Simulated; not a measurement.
# NbC (Niobocarbide, Fm-3m): a volume series of phonon spectra, part 3 of 4

Which modes of NbC (Niobocarbide) drive its thermal expansion?

DFT LDA, scalar-relativistic, plane waves, PAW; PAW set soft_1.

So far, highest frequency (cm⁻¹): step 6 (phonons, V/V0 1) 665.

### 10. Lattice dynamics at this volume, V/V0 0.985

The same q-mesh and k-mesh are kept at every volume, so that much of their error can cancel in the differences.

input.yaml

```yaml
crystal:
  lattice:
    - [0.0, 2.2023221176, 2.2023221176]
    - [2.2023221176, 0.0, 2.2023221176]
    - [2.2023221176, 2.2023221176, 0.0]
  atoms:
    - { symbol: Nb, position: [0.0, 0.0, 0.0] }
    - { symbol: C, position: [0.5, 0.5, 0.5] }
kpoints:
  mp_grid: { grid: [16, 16, 16] }
hamiltonian:
  xc: lda
  pseudopotentials: { kind: paw, paw: { folder: soft_1 }, xc_functional: pbe }
scf:
  occupations: { method: methfessel_paxton, width: 0.2 }
  lower_state_search: "off"
output:
  eigenvalues: true
phonons:
  method: dfpt
  qmesh: [4, 4, 4]
  temperatures: { t_max: 1000, t_step: 50 }
  qpath:
    path:
      - [[0.0, 0.0, 0.0], [0.5, 0.0, 0.5], [0.625, 0.25, 0.625]]
      - [[0.375, 0.375, 0.75], [0.0, 0.0, 0.0], [0.5, 0.5, 0.5], [0.5, 0.25, 0.75], [0.5, 0.0, 0.5]]
    npoints: 10
```

Command:

```
$ dft run input.yaml --threads 8 --pin off --max-ram 16384MiB --backend cpu --events-out ev --progress --plain --runs-dir out
```

Numbers of over 12 decimals in the logs are rounded to 6 here.

The log of the run:

```text
[...]
Crystal: 2 atoms, lattice volume = 21.364 Å³
Basis set: ecut = 420 eV, 411 PW (Γ), exchange–correlation on 48×48×48 points (8 copies of the dense FFT grid, shifted against one another)
Bands: 13, of which v1, the nominal top of the filled ones, is band 9 counted from 1 (8 counted from 0)
Symmetry: 48 space group operations
k-points: 145 of 4096
[...]
k-point 144: bands = [... 5 lower, 14.6498, 14.9920, 14.9920, 21.0757, 21.0757, 22.9406, 24.9964, 25.3721, ... 4 higher]
[...]
ASR residual: 1.073e-4 → 0.000e0 eV/Å²; symmetrization residual: 1.145e-6 eV/Å²
  ASR residual per site (eV/Å²): 1.07e-4 6.59e-6
  Γ frequencies (cm⁻¹): 0.00 0.00 0.00 570.75 570.75 570.75
--- Phonons (arbitrary-q DFPT): 8 irreducible q on the 4×4×4 mesh ---
[...]
interpolated dispersion: 62 rows × 6 modes
[...]
[key lines of the parts left out:]
SCF converged after 9 iterations
Free energy (F): -4686.861605 eV
Fermi energy:    19.445143 eV
```

Elapsed: 2.2 min, on 8 threads of Arm Neoverse V1, shared host; peak memory 3.2 GiB.

No LO-TO term. The phonon branches at the labelled points (cm⁻¹):

| point | branch 1 | branch 2 | branch 3 | branch 4 | branch 5 | branch 6 |
| --- | --- | --- | --- | --- | --- | --- |
| Γ | 0 | 0 | 0 | 571 | 571 | 571 |
| halfway | 160 | 160 | 217 | 571 | 571 | 653 |
| X | 215 | 215 | 254 | 585 | 585 | 619 |
| halfway | 214 | 230 | 252 | 588 | 595 | 609 |
| U | 199 | 238 | 243 | 587 | 600 | 619 |
| jump to K | 199 | 238 | 243 | 587 | 600 | 619 |
| halfway | 156 | 178 | 212 | 574 | 610 | 654 |
| Γ | 0 | 0 | 0 | 571 | 571 | 571 |
| halfway | 152 | 152 | 231 | 595 | 595 | 646 |
| L | 125 | 125 | 166 | 620 | 620 | 678 |
| halfway | 172 | 195 | 225 | 603 | 605 | 646 |
| W | 200 | 236 | 236 | 578 | 578 | 626 |
| halfway | 216 | 231 | 249 | 583 | 601 | 606 |
| X | 215 | 215 | 254 | 585 | 585 | 619 |

The phonon branches as a text plot (rows in cm⁻¹):

```
    664 |      **            ****            *********
    636 |   ***  ****      **    *         **         ******
    608 |  *         ****************     * ************    *****
    579 |***********************************            *********
    551 |
    523 |
    495 |
    466 |
    438 |
    410 |
    381 |
    353 |
    325 |
    297 |
    268 |
    240 |       ************                **         **********
    212 |    *** *****************         *  *      ************
    184 |   *   *          * **** **      *    ** *******
    155 |  *   *            ******  *       ***  * ***
    127 |    **                   **     * *   *****
     99 |   *                       *     *
     71 | **                         *  **
     42 | *                          *  *
     14 |*                            **
         Γ           X  U|K            Γ         L        W     X
```

No mode is imaginary beyond numerical noise at the solved wavevectors. The highest zone-centre mode (no LO–TO term) moved by +2.9 % for a volume change of -1.5 %.

### 11. A cell at another volume, V/V0 1.03

Symmetry fixes every atom, so a single point at the scaled cell gives the energy and pressure of this member.

input.yaml, the sections that differ from step 10:

```yaml
crystal:
  lattice:
    - [0.0, 2.235361869, 2.235361869]
    - [2.235361869, 0.0, 2.235361869]
    - [2.235361869, 2.235361869, 0.0]
  atoms:
    - { symbol: Nb, position: [0.0, 0.0, 0.0] }
    - { symbol: C, position: [0.5, 0.5, 0.5] }
output:
  forces: true
  stress: true
  eigenvalues: true
# kpoints, hamiltonian, scf: as in step 10
# phonons: removed
```

The log of the run:

```text
[...]
Crystal: 2 atoms, lattice volume = 22.340 Å³
Basis set: ecut = 420 eV, 411 PW (Γ)
Bands: 13, of which v1, the nominal top of the filled ones, is band 9 counted from 1 (8 counted from 0)
Symmetry: 48 space group operations
[...]
k-points: 145 of 4096
[...]
k-point 0: bands = [... 5 lower, 17.1795, 17.1795, 17.1795, 18.3002, 18.3002, 18.3002, 18.8617, 18.8617, ... 4 higher]
  k-point 1: bands = [... 5 lower, 16.7264, 17.0197, 17.0197, 17.7085, 17.7085, 18.5625, 19.8085, 19.8085, ... 4 higher]
  k-point 2: bands = [... 5 lower, 15.8524, 16.2429, 16.2429, 17.7753, 17.7753, 18.9383, 21.0943, 21.0943, ... 4 higher]
  k-point 144: bands = [... 5 lower, 13.8829, 14.1496, 14.1496, 20.0370, 20.0370, 21.7421, 23.6911, 23.9663, ... 4 higher]
[key lines of the parts left out:]
SCF converged after 7 iterations
Free energy (F): -4686.847555 eV
Fermi energy:    18.493067 eV
P = ⅓ Tr σ = -9.2554 GPa (-92.554 kbar)
```

Run time: 0.75 s. Hardware: 8 threads; peak memory 0.34 GiB.

The run ends at a pressure of -9.26 GPa.

### 12. Lattice dynamics at this volume, V/V0 1.03

The same q-mesh and k-mesh are kept at every volume, so that much of their error can cancel in the differences.

input.yaml, as its differences from that of step 11:

```diff
@@ -17,4 +17,11 @@
 output:
-  forces: true
-  stress: true
   eigenvalues: true
+phonons:
+  method: dfpt
+  qmesh: [4, 4, 4]
+  temperatures: { t_max: 1000, t_step: 50 }
+  qpath:
+    path:
+      - [[0.0, 0.0, 0.0], [0.5, 0.0, 0.5], [0.625, 0.25, 0.625]]
+      - [[0.375, 0.375, 0.75], [0.0, 0.0, 0.0], [0.5, 0.5, 0.5], [0.5, 0.25, 0.75], [0.5, 0.0, 0.5]]
+    npoints: 10
```

The log of the run:

```text
[...]
Crystal: 2 atoms, lattice volume = 22.340 Å³
Basis set: ecut = 420 eV, 411 PW (Γ), exchange–correlation on 48×48×48 points (8 copies of the dense FFT grid, shifted against one another)
Bands: 13, of which v1, the nominal top of the filled ones, is band 9 counted from 1 (8 counted from 0)
Symmetry: 48 space group operations
k-points: 145 of 4096
[...]
k-point 144: bands = [... 5 lower, 13.8829, 14.1496, 14.1496, 20.0370, 20.0370, 21.7422, 23.6911, 23.9663, ... 4 higher]
[...]
ASR residual: 9.362e-5 → 0.000e0 eV/Å²; symmetrization residual: 1.175e-6 eV/Å²
  ASR residual per site (eV/Å²): 9.36e-5 7.93e-6
  Γ frequencies (cm⁻¹): 0.00 0.00 0.00 522.85 522.85 522.85
--- Phonons (arbitrary-q DFPT): 8 irreducible q on the 4×4×4 mesh ---
[...]
interpolated dispersion: 62 rows × 6 modes
[...]
[key lines of the parts left out:]
SCF converged after 9 iterations
Free energy (F): -4686.847556 eV
Fermi energy:    18.493087 eV
```

Elapsed: 2.3 min, on 8 threads; peak memory 3.2 GiB; 17 min of CPU time.

No LO-TO term. Phonon branches along the path, in cm⁻¹:

| point | branch 1 | branch 2 | branch 3 | branch 4 | branch 5 | branch 6 |
| --- | --- | --- | --- | --- | --- | --- |
| Γ | 0 | 0 | 0 | 523 | 523 | 523 |
| halfway | 155 | 155 | 194 | 525 | 525 | 613 |
| X | 203 | 203 | 232 | 541 | 541 | 578 |
| halfway | 200 | 216 | 232 | 545 | 552 | 568 |
| U | 181 | 220 | 226 | 546 | 559 | 578 |
| jump to K | 181 | 220 | 226 | 546 | 559 | 578 |
| halfway | 134 | 172 | 191 | 528 | 568 | 614 |
| Γ | 0 | 0 | 0 | 523 | 523 | 523 |
| halfway | 138 | 138 | 215 | 552 | 552 | 603 |
| L | 98 | 98 | 138 | 578 | 578 | 639 |
| halfway | 149 | 176 | 206 | 561 | 564 | 607 |
| W | 178 | 220 | 220 | 536 | 536 | 588 |
| halfway | 198 | 218 | 229 | 540 | 560 | 566 |
| X | 203 | 203 | 232 | 541 | 541 | 578 |

The phonon branches as a text plot (rows in cm⁻¹):

```
    626 |      **            ****            *********
    599 |    **  ***       **    *          *         ******
    573 |   *       ************* **      ** **********     *****
    546 |  *      **********     ****    ****          **********
    520 |*********          **************
    493 |
    466 |
    440 |
    413 |
    386 |
    360 |
    333 |
    306 |
    280 |
    253 |
    226 |        ***********                **         **********
    200 |      **********  *******         *  *      ****   *****
    173 |   *** *        ******** **      *    *    * * ****
    147 |      *            *   **  *       **  ********
    120 |  * **              *** ***     * *  **   **
     93 |   *                       *     *     ***
     67 | **                         *  **
     40 | *                          *  *
     13 |*                            **
         Γ           X  U|K            Γ         L        W     X
```

No mode is imaginary beyond numerical noise at the solved wavevectors. The highest zone-centre mode (no LO–TO term) moved by -5.7 % for a volume change of +3.0 %.

### 13. Single point at a scaled cell, V/V0 0.97

Symmetry fixes every atom, so a single point at the scaled cell gives the energy and pressure of this member.

The cell differs from the one that the last finished run ended in (a 3.161 → 3.099 Å, b 3.161 → 3.099 Å, c 3.161 → 3.099 Å).

input.yaml, the sections that differ from step 12:

```yaml
crystal:
  lattice:
    - [0.0, 2.1910855847, 2.1910855847]
    - [2.1910855847, 0.0, 2.1910855847]
    - [2.1910855847, 2.1910855847, 0.0]
  atoms:
    - { symbol: Nb, position: [0.0, 0.0, 0.0] }
    - { symbol: C, position: [0.5, 0.5, 0.5] }
output:
  forces: true
  stress: true
  eigenvalues: true
# kpoints, hamiltonian, scf: as in step 12
# phonons: removed
```

The log of the run:

```text
[...]
Crystal: 2 atoms, lattice volume = 21.038 Å³
Basis set: ecut = 420 eV, 411 PW (Γ)
Bands: 13, of which v1, the nominal top of the filled ones, is band 9 counted from 1 (8 counted from 0)
Symmetry: 48 space group operations
[...]
k-points: 145 of 4096
[...]
k-point 0: bands = [... 5 lower, 18.3581, 18.3581, 18.3581, 19.5357, 19.5357, 19.5357, 20.2028, 20.2028, ... 4 higher]
  k-point 1: bands = [... 5 lower, 17.8809, 18.1925, 18.1925, 18.9293, 18.9293, 19.8234, 21.1866, 21.1866, ... 4 higher]
  k-point 2: bands = [... 5 lower, 16.9721, 17.3749, 17.3749, 19.0021, 19.0021, 20.2351, 22.5558, 22.5558, ... 4 higher]
  k-point 144: bands = [... 5 lower, 14.9197, 15.2908, 15.2908, 21.4408, 21.4408, 23.3630, 25.4569, 25.8687, ... 4 higher]
[key lines of the parts left out:]
SCF converged after 7 iterations
Free energy (F): -4686.845375 eV
Fermi energy:    19.779824 eV
P = ⅓ Tr σ = 10.8302 GPa (108.302 kbar)
```

Elapsed: 0.74 s, on 8 threads; peak memory 0.33 GiB; 3.9 s of CPU time.

The run ends at a pressure of 10.83 GPa.

### 14. Lattice dynamics at this volume, V/V0 0.97

Phonons at this volume give one point of F(V, T); meshes stay fixed along the series.

input.yaml, as its differences from that of step 13:

```diff
@@ -17,4 +17,11 @@
 output:
-  forces: true
-  stress: true
   eigenvalues: true
+phonons:
+  method: dfpt
+  qmesh: [4, 4, 4]
+  temperatures: { t_max: 1000, t_step: 50 }
+  qpath:
+    path:
+      - [[0.0, 0.0, 0.0], [0.5, 0.0, 0.5], [0.625, 0.25, 0.625]]
+      - [[0.375, 0.375, 0.75], [0.0, 0.0, 0.0], [0.5, 0.5, 0.5], [0.5, 0.25, 0.75], [0.5, 0.0, 0.5]]
+    npoints: 10
```

The log of the run:

```text
[...]
Crystal: 2 atoms, lattice volume = 21.038 Å³
Basis set: ecut = 420 eV, 411 PW (Γ), exchange–correlation on 48×48×48 points (8 copies of the dense FFT grid, shifted against one another)
Bands: 13, of which v1, the nominal top of the filled ones, is band 9 counted from 1 (8 counted from 0)
Symmetry: 48 space group operations
k-points: 145 of 4096
[...]
k-point 144: bands = [... 5 lower, 14.9197, 15.2908, 15.2908, 21.4408, 21.4408, 23.3631, 25.4569, 25.8687, ... 4 higher]
[...]
ASR residual: 7.908e-5 → 0.000e0 eV/Å²; symmetrization residual: 8.048e-7 eV/Å²
  ASR residual per site (eV/Å²): 7.91e-5 2.42e-5
  Γ frequencies (cm⁻¹): 0.00 0.00 0.00 587.17 587.17 587.17
--- Phonons (arbitrary-q DFPT): 8 irreducible q on the 4×4×4 mesh ---
[...]
interpolated dispersion: 62 rows × 6 modes
[...]
[key lines of the parts left out:]
SCF converged after 9 iterations
Free energy (F): -4686.845375 eV
Fermi energy:    19.779827 eV
```

The job ended after 2.2 min (8 threads; peak memory 3.1 GiB; 16 min of CPU time).

No LO-TO term. Phonon branches along the path, in cm⁻¹:

| point | branch 1 | branch 2 | branch 3 | branch 4 | branch 5 | branch 6 |
| --- | --- | --- | --- | --- | --- | --- |
| Γ | 0 | 0 | 0 | 587 | 587 | 587 |
| halfway | 162 | 162 | 225 | 587 | 587 | 666 |
| X | 219 | 219 | 261 | 600 | 600 | 633 |
| halfway | 218 | 234 | 258 | 603 | 610 | 623 |
| U | 206 | 244 | 249 | 602 | 614 | 633 |
| jump to K | 206 | 244 | 249 | 602 | 614 | 633 |
| halfway | 162 | 180 | 219 | 590 | 625 | 668 |
| Γ | 0 | 0 | 0 | 587 | 587 | 587 |
| halfway | 157 | 157 | 237 | 610 | 610 | 660 |
| L | 133 | 133 | 176 | 634 | 634 | 692 |
| halfway | 179 | 201 | 232 | 618 | 619 | 659 |
| W | 208 | 241 | 241 | 593 | 593 | 640 |
| halfway | 222 | 235 | 255 | 598 | 615 | 621 |
| X | 219 | 219 | 261 | 600 | 600 | 633 |

The phonon branches as a text plot (rows in cm⁻¹):

```
    677 |      **            ****            *********
    648 |   ***  ****      **    ***       **         ******
    620 |  *         *************  *     * ************    *****
    591 |***************  ******************            *********
    562 |
    533 |
    504 |
    476 |
    447 |
    418 |
    389 |
    360 |
    331 |
    303 |
    274 |            **                                        **
    245 |       *****  *****                **        *********
    216 |    *** ********** ******         *  **    ** **********
    187 |   *   *          **  ** **      *     **** ****
    159 |  *   *             *****  *       ****   ***
    130 |    **                   **     * *    ***
    101 |   *                       *     *
     72 | **                         *  **
     43 | *                          *  *
     14 |*                            **
         Γ           X  U|K            Γ         L        W     X
```

No mode is imaginary beyond numerical noise at the solved wavevectors. The highest zone-centre mode (no LO–TO term) moved by +5.9 % for a volume change of -3.0 %.

### 15. A cell at another volume, V/V0 1.05

Symmetry fixes every atom, so a single point at the scaled cell gives the energy and pressure of this member.

The cell differs from the one that the last finished run ended in (a 3.099 → 3.182 Å, b 3.099 → 3.182 Å, c 3.099 → 3.182 Å).

input.yaml, the sections that differ from step 14:

```yaml
crystal:
  lattice:
    - [0.0, 2.2497375816, 2.2497375816]
    - [2.2497375816, 0.0, 2.2497375816]
    - [2.2497375816, 2.2497375816, 0.0]
  atoms:
    - { symbol: Nb, position: [0.0, 0.0, 0.0] }
    - { symbol: C, position: [0.5, 0.5, 0.5] }
output:
  forces: true
  stress: true
  eigenvalues: true
# kpoints, hamiltonian, scf: as in step 14
# phonons: removed
```

The log of the run:

```text
[...]
Crystal: 2 atoms, lattice volume = 22.773 Å³
Basis set: ecut = 420 eV, 459 PW (Γ)
Bands: 13, of which v1, the nominal top of the filled ones, is band 9 counted from 1 (8 counted from 0)
Symmetry: 48 space group operations
[...]
k-points: 145 of 4096
[...]
k-point 0: bands = [... 5 lower, 16.8123, 16.8123, 16.8123, 17.9152, 17.9152, 17.9152, 18.4449, 18.4449, ... 4 higher]
  k-point 1: bands = [... 5 lower, 16.3672, 16.6545, 16.6545, 17.3283, 17.3283, 18.1702, 19.3804, 19.3804, ... 4 higher]
  k-point 2: bands = [... 5 lower, 15.5044, 15.8908, 15.8908, 17.3932, 17.3932, 18.5344, 20.6403, 20.6403, ... 4 higher]
  k-point 144: bands = [... 5 lower, 13.5616, 13.7993, 13.7993, 19.6010, 19.6010, 21.2402, 23.1452, 23.3790, ... 4 higher]
[key lines of the parts left out:]
SCF converged after 7 iterations
Free energy (F): -4686.815032 eV
Fermi energy:    18.093157 eV
P = ⅓ Tr σ = -14.6749 GPa (-146.749 kbar)
```

Run time: 0.73 s. Hardware: 8 threads; peak memory 0.34 GiB; 4 s of CPU time.

The run ends at a pressure of -14.67 GPa.

(Continued in part 4 of 4.)

[Logs are printed without paths, hosts, clocks, repeated set-up lines and the standing remarks that a program may print on its own settings, such as how far it seeks lower states.]

[Hosts, paths, dates, database ids (printed as entryN), source tags and the programs' standing remarks are cut or masked in the printed files.]

[A step with changed settings may run another functional than the one named; its input shows which.]

[Of the runs on displaced cells, only some may be shown.]
